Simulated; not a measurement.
**SmZn (P4/mmm): phonon inputs changed**

Wanted: the effect of changed and faulty phonon settings on SmZn (P4/mmm).

Program: an electronic-structure code. Level of theory: DFT PBEsol, scalar-relativistic, plane waves, PAW. Results are calculated unless marked as measured.

Most raw output is cut from this account.

In doubt: a part-filled 4f shell, where there is one, can sit in one of many states, so energies may not be the lowest and differences between runs may mislead; derivatives with an open 4f shell can jump between states, which bears on forces and vibrations.

## Step 1: The structure

It takes space group P4/mmm (No. 123, tetragonal). Conventional cell: a = 3.603 Å, b = 3.603 Å, c = 3.661 Å, α = 90.00°, β = 90.00°, γ = 90.00°. Nearest to Sm lie 8 Zn at 3.14 Å. Nearest to Zn lie 8 Sm at 3.14 Å. Farther neighbours are not listed.

## Step 2: Zone-centre response

The cell comes from relaxations at this level that are not shown. The zone centre comes first: it holds the modes that light can see, as far as symmetry allows. No field response is asked, since the mesh shows no gap.

Input file input.yaml:

```yaml
crystal:
  lattice:
    - [3.6028211507, 0.0, 0.0]
    - [0.0, 3.6028211507, 0.0]
    - [0.0, 0.0, 7.3219626529]
  atoms:
    - { symbol: Sm, position: [0.0, 0.0, 0.0], spin: 6.23 }
    - { symbol: Sm, position: [0.0, 0.0, 0.5], spin: -6.23 }
    - { symbol: Zn, position: [0.5, 0.5, 0.25] }
    - { symbol: Zn, position: [0.5, 0.5, 0.75] }
kpoints:
  mp_grid: { grid: [12, 12, 6] }
hamiltonian:
  xc: pbesol
scf:
  occupations: { method: gaussian, width: 0.15 }
output:
  eigenvalues: true
  populations: true
magnetization:
  spin_polarized: true
phonons:
  method: dfpt
```

Launch:

```bash
dft run input.yaml --threads 8 --pin off --max-ram 14336MiB --backend cpu --events-out ev --progress --plain --runs-dir out
```

Wall time 3.6 min (8 threads of Intel Xeon Platinum 8259CL at 2.50GHz (Skylake/Cascade Lake), shared host); peak memory 4.2 GiB.

Numbers from this step:

```yaml
absolute_magnetization: 11.90 μB
site_moments: 5.659, -5.659, 1.11e-15, -1.18e-15 μB
volume_per_atom: 23.76 Å³
gap_on_the_k_mesh: 0 eV
sum_rule_residual_before_enforcement: 5.10e-5 eV/Å²
highest_optical_mode_at_the_zone_centre_no_lo_to_term: 135.1 cm⁻¹
lowest_optical_zone_centre_mode: 77.29 cm⁻¹
```

Patterns of degenerate modes are one choice out of their space. Modes at Γ, with each element's share of the kinetic energy:

```
mode  frequency (cm⁻¹)  Sm %  Zn %
   1               0.0    70    30
   2               0.0    70    30
   3               0.0    70    30
   4              77.3   100     0
   5              77.3   100     0
   6              95.7   100     0
   7              96.5     0   100
   8             116.7     0   100
   9             116.7     0   100
  10             132.9    30    70
  11             132.9    30    70
  12             135.1    30    70
```

Displacements in mode 5 (77.3 cm⁻¹), the largest set to 1:
```
Sm1  0.00 -1.00  0.00
Sm2  0.00  1.00  0.00
Zn3  0.00  0.00  0.00
Zn4  0.00  0.00  0.00
```

Displacements in mode 6 (95.7 cm⁻¹), the largest set to 1:
```
Sm1  0.00  0.00 -1.00
Sm2  0.00  0.00  1.00
Zn3  0.00  0.00  0.00
Zn4  0.00  0.00  0.00
```

Before it was imposed, the acoustic sum rule was missed by 5.1e-5 eV/Å². Small misses are needed for a sound result but don't prove that mesh and cutoff are converged. The lowest optical mode is real, 77.3 cm⁻¹.

## Step 3: Response at finite wavevector

The mesh has a single point along some directions, so zone-edge points there are not solved. Linear response on a 2×2×1 q mesh gives force constants as far as a supercell of that size would.

Changes to input.yaml since step 2:

```diff
@@ -23 +23,9 @@
   method: dfpt
+  qmesh: [2, 2, 1]
+  temperatures: { t_max: 1000, t_step: 50 }
+  qpath:
+    path:
+      - [[0.0, 0.0, 0.0], [0.0, 0.5, 0.0], [0.5, 0.5, 0.0], [0.0, 0.0, 0.0], [0.0, 0.0, 1.0], [0.0, 0.5, 1.0], [0.5, 0.5, 1.0], [0.0, 0.0, 1.0]]
+      - [[0.0, 0.5, 0.0], [0.0, 0.5, 1.0]]
+      - [[0.5, 0.5, 0.0], [0.5, 0.5, 1.0]]
+    npoints: 10
```

Wall time 6.6 min (8 threads); peak memory 4.6 GiB; 48 min of CPU time.

Numbers from this step:

```yaml
site_moments: 5.659, -5.659, 9.05e-16, -9.84e-16 μB
sum_rule_residual_before_enforcement: 3.89e-5 eV/Å²
lowest_mode_on_the_q_mesh_acoustic_modes_at_gamma_apart: 28.27 cm⁻¹
highest_frequency_at_a_solved_wavevector_no_lo_to_term_at_gamma: 135.1 cm⁻¹
```

Frequencies (cm⁻¹) solved at each irreducible wavevector; negative means imaginary. Frequencies by wavevector, by row:

```csv
q in reciprocal lattice units,star,mode 1,mode 2,mode 3,mode 4,mode 10,mode 11,mode 12
0 0 0,1,0,0,0,77.3,132.9,132.9,135.1
0 -0.5 0,2,28.3,28.4,65,76.4,119.8,120.1,121.5
-0.5 -0.5 0,1,28.3,28.3,64.1,94.3,119.6,120.1,120.1
```

Symmetry leaves 3 wavevectors to solve. The lowest mode among them, the acoustic zeros apart, lies at q = (0, -0.5, 0) and is real, 28.3 cm⁻¹.

## Step 4: Test: finite displacements in the unit cell alone

The change under test: finite displacements in the unit cell alone. Against the base run the input also has a cap on SCF iterations.

input.yaml, the sections that differ from step 3:

```yaml
scf:
  occupations: { method: gaussian, width: 0.15 }
  max_iter: 50
output:
  eigenvalues: true
phonons:
  method: fd
# crystal, kpoints, hamiltonian, magnetization: as in step 3
```

The job ended after 0.03 s (8 threads; peak memory 0.042 GiB).

The input was rejected at the start.

The program's message: “Error: invalid value for `phonons.supercell`: required by the finite-displacement method on a deck with neither qmesh nor qpoints — the diagonal repeat sets the real-space truncation of the force cons …”

The fault put into the input: finite displacements without a supercell.

## Step 5: Test: cold smearing 0.2 eV

The change under test: cold smearing 0.2 eV. Smearing changes how the states near the Fermi level or the gap screen a displacement.

input.yaml, the sections that differ from step 4:

```yaml
scf:
  occupations: { method: cold, width: 0.2 }
output:
  eigenvalues: true
  populations: true
phonons:
  method: dfpt
  qmesh: [2, 2, 1]
  temperatures: { t_max: 1000, t_step: 50 }
  qpath:
    path:
      - [[0.0, 0.0, 0.0], [0.0, 0.5, 0.0], [0.5, 0.5, 0.0], [0.0, 0.0, 0.0], [0.0, 0.0, 1.0], [0.0, 0.5, 1.0], [0.5, 0.5, 1.0], [0.0, 0.0, 1.0]]
      - [[0.0, 0.5, 0.0], [0.0, 0.5, 1.0]]
      - [[0.5, 0.5, 0.0], [0.5, 0.5, 1.0]]
    npoints: 10
# crystal, kpoints, hamiltonian, magnetization: as in step 4
```

Elapsed: 6.7 min, on 8 threads; peak memory 4.6 GiB; 48 min of CPU time.

Numbers from this step:

```yaml
absolute_magnetization: 11.91 μB
site_moments: 5.657, -5.657, 9.65e-16, -1.04e-15 μB
sum_rule_residual_before_enforcement: 7.97e-5 eV/Å²
highest_optical_mode_at_the_zone_centre_no_lo_to_term: 135.4 cm⁻¹
lowest_optical_zone_centre_mode: 77.78 cm⁻¹
lowest_mode_on_the_q_mesh_acoustic_modes_at_gamma_apart: 29.73 cm⁻¹
highest_frequency_at_a_solved_wavevector_no_lo_to_term_at_gamma: 135.4 cm⁻¹
```

Frequencies (cm⁻¹) solved at each irreducible wavevector; negative means imaginary. Frequencies by wavevector, by row:

```
q in reciprocal lattice units  star  mode 1  mode 2  mode 3  mode 4  mode 10  mode 11  mode 12
                        0 0 0     1       0       0       0    77.8    132.8    132.8    135.4
                     0 -0.5 0     2    30.9    30.9    66.9    77.4    120.3    120.8    121.6
                  -0.5 -0.5 0     1    29.7    29.7    67.2    93.9    119.9    120.4    120.4
```

Patterns of degenerate modes are one choice out of their space. Modes at Γ, with each element's share of the kinetic energy:

```csv
mode,frequency (cm⁻¹),Sm %,Zn %
1,0.0,70,30
2,0.0,70,30
3,0.0,70,30
4,77.8,100,0
5,77.8,100,0
6,95.9,100,0
7,97.6,0,100
8,116.8,0,100
9,116.8,0,100
10,132.8,30,70
11,132.8,30,70
12,135.4,30,70
```

With cold smearing 0.2 eV the modes on the same q mesh, paired by rank, move by up to 3.1 cm⁻¹.

## Step 6: Test: response accuracy high

The change under test: response accuracy high. The key sets when the response loops end.

Changes to input.yaml since step 5:

```diff
@@ -15,3 +15,3 @@
 scf:
-  occupations: { method: cold, width: 0.2 }
+  occupations: { method: gaussian, width: 0.15 }
 output:
@@ -31 +31,2 @@
     npoints: 10
+  response_accuracy: high
```

The job ended after 7.7 min (8 threads; peak memory 4.6 GiB).

This step gave:

| Quantity | Value |
| --- | --- |
| absolute magnetization | 11.90 μB |
| site moments | 5.659, -5.659, 9.05e-16, -9.84e-16 μB |
| sum-rule residual before enforcement | 2.33e-5 eV/Å² |
| highest optical mode at the zone centre (no LO-TO term) | 135.1 cm⁻¹ |
| lowest optical zone-centre mode | 77.29 cm⁻¹ |
| lowest mode on the q mesh (acoustic modes at Γ apart) | 28.27 cm⁻¹ |
| highest frequency at a solved wavevector (no LO-TO term at Γ) | 135.1 cm⁻¹ |

Frequencies (cm⁻¹) solved at each irreducible wavevector; negative means imaginary. Frequencies by wavevector, by row:

| q in reciprocal lattice units | star | mode 1 | mode 2 | mode 3 | mode 4 | mode 10 | mode 11 | mode 12 |
| --- | --- | --- | --- | --- | --- | --- | --- | --- |
| 0 0 0 | 1 | 0 | 0 | 0 | 77.3 | 132.9 | 132.9 | 135.1 |
| 0 -0.5 0 | 2 | 28.3 | 28.4 | 65 | 76.4 | 119.8 | 120.1 | 121.5 |
| -0.5 -0.5 0 | 1 | 28.3 | 28.3 | 64.1 | 94.3 | 119.6 | 120.1 | 120.1 |

Patterns of degenerate modes are one choice out of their space. Modes at Γ, with each element's share of the kinetic energy:

(Unchanged from step 2.)

With response accuracy high the modes on the same q mesh, paired by rank, move by less than 0.1 cm⁻¹.

## Step 7: Results

* highest optical mode at the zone centre (no LO-TO term), base: 135 cm⁻¹
* lowest optical zone-centre mode, base: 77.3 cm⁻¹
* highest optical mode at the zone centre (no LO-TO term), cold smearing 0.2 eV: 135 cm⁻¹
* lowest optical zone-centre mode, cold smearing 0.2 eV: 77.8 cm⁻¹
* highest optical mode at the zone centre (no LO-TO term), response accuracy high: 135 cm⁻¹
* lowest optical zone-centre mode, response accuracy high: 77.3 cm⁻¹

**Reading.** Of the tests that ran, the largest move (3.1 cm⁻¹) comes with cold smearing 0.2 eV. With finite displacements in the unit cell alone the run was refused at the start: finite displacements without a supercell. With cold smearing 0.2 eV the modes on the same q mesh, paired by rank, move by up to 3.1 cm⁻¹. With response accuracy high the modes on the same q mesh, paired by rank, move by less than 0.1 cm⁻¹. The q mesh is too sparse to interpolate, so only the solved wavevectors are given. The magnetic order is imposed (antiferromagnetic, q = (0, 0, 0.5), in the reciprocal basis of the primitive cell) and the runs use its cell of 4 atoms, a multiple of the chemical cell, so that Γ here also holds zone-boundary modes of the chemical cell; it can lower the symmetry of the database entry. The magnetic state is the one that the run reached from its starting moments; a lower one was not ruled out. With no gap, or one that is small against the smearing, the frequencies hang on the k mesh and the smearing, most of all near Kohn anomalies. The 4f shell is treated without a U, so valence and screening may be off. Spin-orbit coupling is left out, which can matter for the heavy elements here. A phonon run warned that its eigensolver left some bands unconverged in a pass. These are harmonic frequencies at zero temperature: anharmonic shifts, linewidths and thermal expansion are left out.

[Logs are printed without paths, hosts, clocks, repeated set-up lines and the standing remarks that a program may print on its own settings, such as how far it seeks lower states.]

[Hosts, paths, dates, database ids (printed as entryN), source tags and the programs' standing remarks are cut or masked in the printed files.]
